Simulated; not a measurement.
## Re (P6_3/mmc) as a conductor: channels at the Fermi level

Is Re (P6_3/mmc) a good ballistic conductor?

Main program and level: unnamed code; plane-wave DFT, RPBE, PAW files; ballistic transport by layer matching (Landauer), zero bias.

## 1. Starting point

It takes space group P6_3/mmc (No. 194, hexagonal). Conventional cell: a = 2.761 Å, b = 2.761 Å, c = 4.458 Å, α = 90.00°, β = 90.00°, γ = 120.00°. Nearest to Re lie 12 Re at 2.74 to 2.76 Å.

Structure file:

```cif
data_structure
_symmetry_space_group_name_H-M 'P 1'
_symmetry_Int_Tables_number 1
_cell_length_a 2.7608
_cell_length_b 2.7608
_cell_length_c 4.4582
_cell_angle_alpha 90.000
_cell_angle_beta 90.000
_cell_angle_gamma 120.000
_cell_volume 29.43
loop_
_atom_site_label
_atom_site_type_symbol
_atom_site_fract_x
_atom_site_fract_y
_atom_site_fract_z
_atom_site_occupancy
Re1 Re 0.33333 0.66667 0.25000 1
Re2 Re 0.66667 0.33333 0.75000 1
```

## 2. The bulk crystal

A single point of the primitive cell comes first: the pressure and the density of states show where the cell and the Fermi level stand, and the states by energy give velocity sums over the whole Fermi surface.

The input, input.yaml:

```yaml
crystal:
  lattice:
    - [2.7608, 0.0, 0.0]
    - [-1.3804, 2.3909229348, 0.0]
    - [0.0, 0.0, 4.4582]
  atoms:
    - { symbol: Re, position: [0.3333333333, 0.6666666667, 0.25] }
    - { symbol: Re, position: [0.6666666667, 0.3333333333, 0.75] }
hamiltonian:
  xc: rpbe
scf:
  occupations: { method: methfessel_paxton, width: 0.05 }
kpoints:
  mp_grid: { grid: [17, 17, 9] }
output:
  states_by_energy: { minimum_broadening: 0.025 }
  dos: { projected: false, e_range: [-8, 6], de: 0.05 }
  forces: true
  stress: true
```

On the command line:

```console
$ dft run input.yaml --threads 2 --pin off --max-ram 4096MiB --backend cpu --events-out ev --progress --plain --runs-dir out
```

Numbers of over 12 decimals in the logs are rounded to 6 here.

What it wrote:

```text
Engine: dft, aarch64-unknown-linux-gnu
Pseudopotentials: kind: paw
Pseudopotential: Re, paw, valence charge 15, recommended cutoff 420 eV (normal), Re.paw
Functional definition: RPBE
  parameter kappa = 0.804
  parameter beta = 0.066725
  exchange = rpbe_x(kappa = kappa, mu = beta*pi^2/3)
  correlation = pbe_c(beta = beta)
Crystal: 2 atoms, lattice volume = 29.428 Å³
Basis set: ecut = 420 eV, 573 PW (Γ), exchange–correlation on 40×40×60 points (8 copies of the dense FFT grid, shifted against one another)
Bands: 19, of which v1, the nominal top of the filled ones, is band 15 counted from 1 (14 counted from 0)
Symmetry: 24 space group operations
Space group: P63/mmc (ITA 194), of the structure as read, at distance tolerance 3.1e-5 Å
k-points: 165 of 2601
Non-local potential: Re, projectors of the file, l = 0: 3, l = 1: 2, l = 2: 2, l = 3: 1
PAW form: soft (Blöchl's): semilocal exchange-correlation on the pseudo side does not see the compensation charge
PAW frozen core: Re, regenerated for the run's functional, and the local potential with it (the file was generated under x = pbe(κ = 0.804, μ = 0.219515), c = pbe(β = 0.066725))
PAW one-centre angular grid: Re, 590 points (default); XC on 64 Gauss nodes
Initial density: superposition of atomic densities (neutral atoms: chi_scale 0, normalization atom), corrected by the library's trained network
Initial wavefunctions: pseudopotential atomic-orbital guess
Functional: x = rpbe, c = pbe(β = 0.066725)
SCF iter   1: F=—  HF=-21761.993997 eV  |F-HF|=—  |Δ(HF+E_count)|=         —  Δρ=7.88e-3  dr2=6.44e-3  ethr=1.77e-3  ⟨swp⟩=5.7  Hψ=14207  notcnv=0
preconditioner: auto → none  [metal: Δε(μ)=0.002 eV  Ē_g=6.103 eV  σ=0.050 eV  W_gap=0.03  n_scr=8 (ndim 8)  ℏωp=25.6 eV  f_vac=0.000  D(μ)=1.69/eV (n_scr^D=22)  sad-step TF]
SCF iter   2: F=—  HF=-21761.996752 eV  |F-HF|=—  |Δ(HF+E_count)|=   2.75e-3  S|Δr|=    0.00e0  Δρ=4.73e-3  dr2=2.45e-3  ethr=2.15e-5  ⟨swp⟩=1.4  Hψ=4751  notcnv=0
SCF iter   3: F=—  HF=-21761.998034 eV  |F-HF|=—  |Δ(HF+E_count)|=   1.28e-3  S|Δr|=    0.00e0  Δρ=2.42e-4  dr2=5.70e-6  ethr=8.16e-6  ⟨swp⟩=2.0  Hψ=4275  notcnv=0
SCF iter   4: F=—  HF=-21761.997969 eV  |F-HF|=—  |Δ(HF+E_count)|=   6.46e-5  S|Δr|=    0.00e0  Δρ=3.93e-5  dr2=1.71e-7  ethr=1.90e-8  ⟨swp⟩=2.2  Hψ=5264  notcnv=0
SCF iter   5: F=-21761.997969 eV  HF=-21761.997969 eV  |F-HF|=1.41e-9  |Δ(HF+E_count)|=   6.88e-8  S|Δr|=    0.00e0  Δρ=6.21e-6  dr2=5.94e-9  ethr=3.33e-10  ⟨swp⟩=5.1  Hψ=12245  notcnv=0
SCF 1 converged in 5 iterations: F = -21761.997969 eV  dr2 = 5.94e-9
  greatest PAW one-centre occupation: 1.000 electrons in one spin orbital (limit 2), on the Re atom at site 1 (counted from 0), in its partial waves of l = 0
NSCF: frozen V_eff on 8 k-points
SCF converged after 5 iterations
Stability not checked: this state was not tested for a lower state beside it, because cold or Methfessel-Paxton smearing, or corrected tetrahedra, fill the levels in a way that the test cannot read (fill_not_monotonic; see scf.lower_state_search)
Free energy (F): -21761.997969 eV
Harris-Foulkes:  -21761.997969 eV  (|F-HF|=1.41e-9)
Internal energy: -21761.997872 eV  (E = F + TS)
E sigma→0 (E₀):  -21761.997945 eV
Entropy (-TS):   -0.000097 eV (-0.049 meV/atom)
Fermi energy:    24.051003 eV
--- Per-component energies (eV) ---
  E_band       = -140.849858
  E_kinetic    = 1083.221807
  E_local      = -1513.614466  (includes V_loc(G=0)·N_el)
  E_nonlocal   = 95.400548
  E_hartree    = 543.954917
  E_xc         = -809.342803
  E_vxc        = -608.258626  (∫ρ·V_xc dr)
  E_paw        = -17342.986175  (= ΣΔE_a)
  E_vpaw       = -285.511000  (= ΣTr[D̂ρ^β])
  E_aug_tail   = -0.000151  (compensation charges beyond the density's cutoff)
  E_ewald      = -3818.595200
  E_core_change = -0.036350  (= ΣΔE_core)
  E_smearing   = -0.000097  (= −TS)
  E_closure    = -0.000000  (closes the sum)
  Σ components = -21761.997969   (vs F -21761.997969, Δ=0.00e0)
--- Forces (eV/Å), atoms counted from 1 ---
  atom   1  Re     0.00000000     0.00000000     0.00000000
  atom   2  Re     0.00000000    -0.00000000    -0.00000000
  max |Σ_I F_I| component: 4.63e-18 eV/Å
--- Stress (GPa, compression-positive) ---
        9.711657       0.000000       0.000000
        0.000000       9.711657      -0.000000
        0.000000      -0.000000      10.260915
  P = ⅓ Tr σ = 9.8947 GPa (98.947 kbar)
--- Band table (eV; the first three rows and the last of 165) ---
  k-point 0: bands = [... 11 lower, 22.4996, 22.5011, 23.3383, 23.3383, 24.2693, 24.2693, 24.6573, 27.4493]
  k-point 1: bands = [... 11 lower, 22.4262, 22.4262, 23.2446, 23.2446, 24.2397, 24.4789, 24.4789, 27.4673]
  k-point 2: bands = [... 11 lower, 22.3024, 22.3024, 23.0086, 23.0086, 23.2967, 24.9961, 24.9961, 27.4576]
  k-point 164: bands = [... 11 lower, 20.5141, 21.8774, 21.9284, 24.0090, 24.4059, 27.4182, 27.5475, 32.9121]
```

Wall time 12 min (2 threads of Arm Neoverse N1, shared host); peak memory 1 GiB.

In the SCF lines HF is the Harris–Foulkes energy and dr2 the Hartree energy of the density residual, in eV; the loop may stop once dr2 is under the threshold and the program's other checks hold. Hψ counts applications of the Hamiltonian.

This step gave:

| Quantity | Value |
| --- | --- |
| free energy | -21761.9980 eV |
| Fermi energy | 24.05 eV |
| pressure | 9.895 GPa |

The density of states has structure finer than the step of the table below, so its rows give means over 0.25 eV, whole bins alone (the curve runs from -8 to 2.6 eV). Peaks (eV: height): -5.150: 2.56, -4.200: 2.87, -3.300: 2.84, -2.200: 3.65, -0.750: 3.48, 0.300: 1.62, 2.100: 1.54.

Cut short of the highest computed levels, where the bands run out. Density of states against energy, zero at the Fermi level; means over each step:

energy (eV), density of states (states/eV a cell) and a bar:
```
    -7.75       0.23 
    -7.50       0.25 
    -7.25       0.28 #
    -7.00       0.35 #
    -6.75       0.45 ##
    -6.50       1.03 ########
    -6.25       1.51 #############
    -6.00       1.41 ############
    -5.75       1.75 ################
    -5.50       1.88 #################
    -5.25       2.21 ####################
    -5.00       1.82 ################
    -4.75       1.69 ###############
    -4.50       1.25 ##########
    -4.25       2.12 ###################
    -4.00       1.90 #################
    -3.75       1.76 ################
    -3.50       2.33 #####################
    -3.25       2.68 #########################
    -3.00       1.93 #################
    -2.75       0.88 #######
    -2.50       1.07 #########
    -2.25       2.96 ############################
    -2.00       2.72 #########################
    -1.75       2.56 ########################
    -1.50       2.45 #######################
    -1.25       2.66 #########################
    -1.00       2.56 ########################
    -0.75       3.18 ##############################
    -0.50       2.49 #######################
    -0.25       2.04 ##################
     0.00       1.36 ############
     0.25       1.46 ############
     0.50       1.32 ###########
     0.75       1.31 ###########
     1.00       1.17 ##########
     1.25       1.16 ##########
     1.50       1.12 #########
     1.75       1.09 #########
     2.00       1.19 ##########
     2.25       1.23 ##########
```

The pressure of 9.9 GPa shows that this functional would expand the cell, by an amount that the stiffness sets; the lattice is kept as given.

## 3. Current along the normal of (001)

The cell is set up so that its first two vectors span the (001) plane. A perfect crystal passes every channel, so the count of right-moving states at the Fermi level is the result. The mesh across the current, 34×34, is finer than the density's, because channels open and close sharply across the zone. Energies from -0.27 to 0.27 eV in steps of 0.036 eV cover the slope of the Fermi function at 300 K, so the program can form a conductance.

The input, input.yaml:

```yaml
crystal:
  lattice:
    - [2.7608, 0.0, 0.0]
    - [-1.3804, 2.3909229348, 0.0]
    - [0.0, 0.0, 4.4582]
  atoms:
    - { symbol: Re, position: [0.6666666667, 0.3333333333, 0.25] }
    - { symbol: Re, position: [0.3333333333, 0.6666666667, 0.75] }
hamiltonian:
  xc: rpbe
scf:
  occupations: { method: methfessel_paxton, width: 0.05 }
kpoints:
  mp_grid: { grid: [16, 16, 9] }
output:
  transmission:
    leads: [[0, 0]]
    kmesh: [34, 34]
    e_range: [-0.27, 0.27]
    de: 0.036
```

What it wrote:

```text
[...]
Crystal: 2 atoms, lattice volume = 29.428 Å³
Basis set: ecut = 420 eV, 573 PW (Γ)
Bands: 19, of which v1, the nominal top of the filled ones, is band 15 counted from 1 (14 counted from 0)
Symmetry: 24 space group operations
[...]
k-points: 150 of 2304
[...]
SCF iter   1: F=—  HF=-21761.992877 eV  |F-HF|=—  |Δ(HF+E_count)|=         —  Δρ=7.91e-3  dr2=6.54e-3  ethr=1.77e-3  ⟨swp⟩=5.6  Hψ=12845  notcnv=0
[...]
SCF iter   5: F=-21761.996920 eV  HF=-21761.996920 eV  |F-HF|=5.51e-9  |Δ(HF+E_count)|=   1.15e-7  S|Δr|=    0.00e0  Δρ=8.06e-6  dr2=1.33e-8  ethr=3.33e-10  ⟨swp⟩=3.5  Hψ=8085  notcnv=0
SCF 1 converged in 5 iterations: F = -21761.996920 eV  dr2 = 1.33e-8
[...]
transmission: 96 of 912 steps passed
transmission: 184 of 912 steps passed
[...]
transmission: 912 of 912 steps passed
SCF converged after 5 iterations
[...]
Free energy (F): -21761.996920 eV
[...]
Internal energy: -21761.996464 eV  (E = F + TS)
E sigma→0 (E₀):  -21761.996806 eV
Entropy (-TS):   -0.000456 eV (-0.228 meV/atom)
Fermi energy:    24.041239 eV
[...]
--- Band table (eV; the first three rows and the last of 150) ---
  k-point 0: bands = [... 11 lower, 22.4994, 22.4994, 23.3380, 23.3380, 24.2672, 24.2672, 24.6564, 27.4472]
  k-point 1: bands = [... 11 lower, 22.4259, 22.4259, 23.2444, 23.2444, 24.2387, 24.4769, 24.4769, 27.4652]
  k-point 2: bands = [... 11 lower, 22.3020, 22.3020, 23.0083, 23.0083, 23.2954, 24.9942, 24.9942, 27.4556]
  k-point 149: bands = [... 11 lower, 20.5226, 21.8456, 21.9537, 23.9698, 24.3798, 27.4120, 27.5855, 32.7899]
--- Transmission ---
  basis      : 55 plane waves across, 8 finite elements along
  points     : 114, standing for a mesh of 34 x 34
  filling    : by the input's occupations and mesh, since the crystals that have channels conduct as metals do. If one of these is a semiconductor, that mesh has misplaced its level
  energies   : 16 from -0.270000 to 0.270000 eV about the Fermi level, 0.036000 eV apart; the leads are filled to 0.000000 eV, and channels, transmission and decay are at 0.018000 eV
  crystal 0  : Re2, at the sites [0, 0], period 4.4582 Å: whole cells are its period
    offset         : up to 0.0000 Å between an atom of the period and one for which it stands
    filled         : 17.6 meV under the level at which it is neutral
    channels       : 1.306228e0 a spin
    conductance    : 1.5422e15 S/m² at 300 K; may be off by some 0.0 % by where its bands' edges are placed, 3.3 % from the k-mesh, 0.5 % from the distance to neutral
    slowest decay  : 0.0446 /Å at (0.1176, 0.0882)
```

Wall time 3.4 min (2 threads); peak memory 0.33 GiB; 2.9 min of CPU time.

Numbers from this step:

| Property | Result |
| --- | --- |
| free energy | -21761.9969 eV |
| energy at zero smearing | -21761.9968 eV |
| Fermi energy | 24.04 eV |
| cell area | 6.601 Å² |
| ballistic conductance of the lead | 1.54e15 S/m² |
| estimated errors of the lead's conductance | 0, 3.3, 0.5 % (band edges, k-mesh, distance from neutral) |
| lead conductance per cell | 1.314 G₀ |

Per spin. Table of open channels, zone mean, lead by energy, zero at the Fermi level:

```
energy (eV)  open channels, zone mean, lead
     -0.270                            1.39
     -0.234                            1.38
     -0.198                            1.29
     -0.162                            1.31
     -0.126                            1.37
     -0.090                            1.32
     -0.054                            1.35
     -0.018                            1.32
      0.018                            1.31
      0.054                            1.27
      0.090                            1.28
      0.126                            1.28
      0.162                            1.29
      0.198                            1.35
      0.234                            1.29
      0.270                            1.30
```

Open channels over k1 and k2. At -0.0180 eV from the Fermi level (the log's summary may quote the solved energy on the other side of it).

Values, 12 rows by 16 columns, each cell a mean:
```
3.00 2.92 1.46 1.00 1.00 1.00 1.00 2.61 3.00 3.00 1.71 1.00 1.00 1.00 1.29 2.65
1.16 1.82 1.29 1.00 1.00 1.00 1.00 1.06 1.82 1.41 1.04 1.00 1.00 1.36 1.03 1.06
1.00 1.00 1.00 1.00 1.00 1.27 1.47 1.09 1.00 1.00 1.00 1.00 1.00 1.10 1.01 1.00
1.00 1.00 1.00 1.03 1.46 1.93 0.64 1.22 1.69 1.21 1.04 1.00 1.00 1.00 1.00 1.00
1.45 1.05 1.00 1.14 1.57 0.52 0.85 0.95 0.79 0.70 1.53 1.02 1.00 1.00 1.69 2.53
3.00 2.57 1.25 1.00 1.35 1.32 0.85 0.67 0.84 0.65 1.20 1.50 1.00 1.00 2.76 3.00
3.00 2.93 1.50 1.00 1.00 1.60 0.61 0.98 0.67 0.72 0.89 1.16 1.15 1.00 1.29 2.37
1.49 1.73 1.00 1.00 1.00 1.15 1.49 1.16 1.18 0.74 0.93 1.36 1.65 1.00 1.00 1.00
1.00 1.00 1.00 1.00 1.00 1.00 1.00 1.17 1.46 1.09 1.62 1.52 1.03 1.00 1.00 1.00
1.00 1.00 1.25 1.14 1.00 1.00 1.00 1.00 1.00 1.02 1.15 1.00 1.00 1.00 1.00 1.00
1.78 1.05 1.04 1.07 1.00 1.00 1.73 2.49 2.11 1.05 1.00 1.00 1.00 1.00 2.35 2.20
3.00 2.49 1.00 1.00 1.00 1.00 2.43 3.00 3.00 2.16 1.00 1.00 1.00 1.00 2.10 3.00
```
Columns: k1 (b1) from -0.5 to 0.471; rows upwards: k2 (b2) from -0.5 to 0.471.

K parallel (0, 0); listed up to 1.5 Å⁻¹. Im kz of the slowest decaying states against energy, zero at the Fermi level:

```
energy (eV)  decay 1 (Å⁻¹)  decay 2 (Å⁻¹)  decay 3 (Å⁻¹)  decay 4 (Å⁻¹)
     -0.270          0.212          0.298          0.506           1.47
     -0.234          0.206          0.308          0.511           1.47
     -0.198          0.199          0.317          0.517           1.47
     -0.162          0.192          0.326          0.522           1.46
     -0.126          0.184          0.334          0.527           1.46
     -0.090          0.176          0.342          0.533           1.46
     -0.054          0.166          0.349          0.538           1.45
     -0.018          0.156          0.356          0.543           1.45
      0.018          0.145          0.363          0.548           1.45
      0.054          0.133          0.369          0.552           1.44
      0.090          0.119          0.375          0.557           1.44
      0.126          0.103          0.381          0.562           1.44
      0.162         0.0827          0.386          0.566           1.43
      0.198         0.0549          0.391          0.571           1.43
      0.234          0.396          0.575           1.43              -
      0.270          0.401          0.580           1.42              -
```

The program's largest error estimate for it is 3.3 %, from the k-mesh.

By hand: G/A = G0 N/A = 7.748×10⁻⁵ S × 1.314 / 6.601×10⁻²⁰ m² = 1.54×10¹⁵ S/m², with N the thermal mean of the channels per spin.

(Continued in part 2 of 3.)

[Logs are printed without paths, hosts, clocks, repeated set-up lines and the standing remarks that a program may print on its own settings, such as how far it seeks lower states.]

[Hosts, paths, dates, database ids (printed as entryN), source tags and the programs' standing remarks are cut or masked in the printed files.]
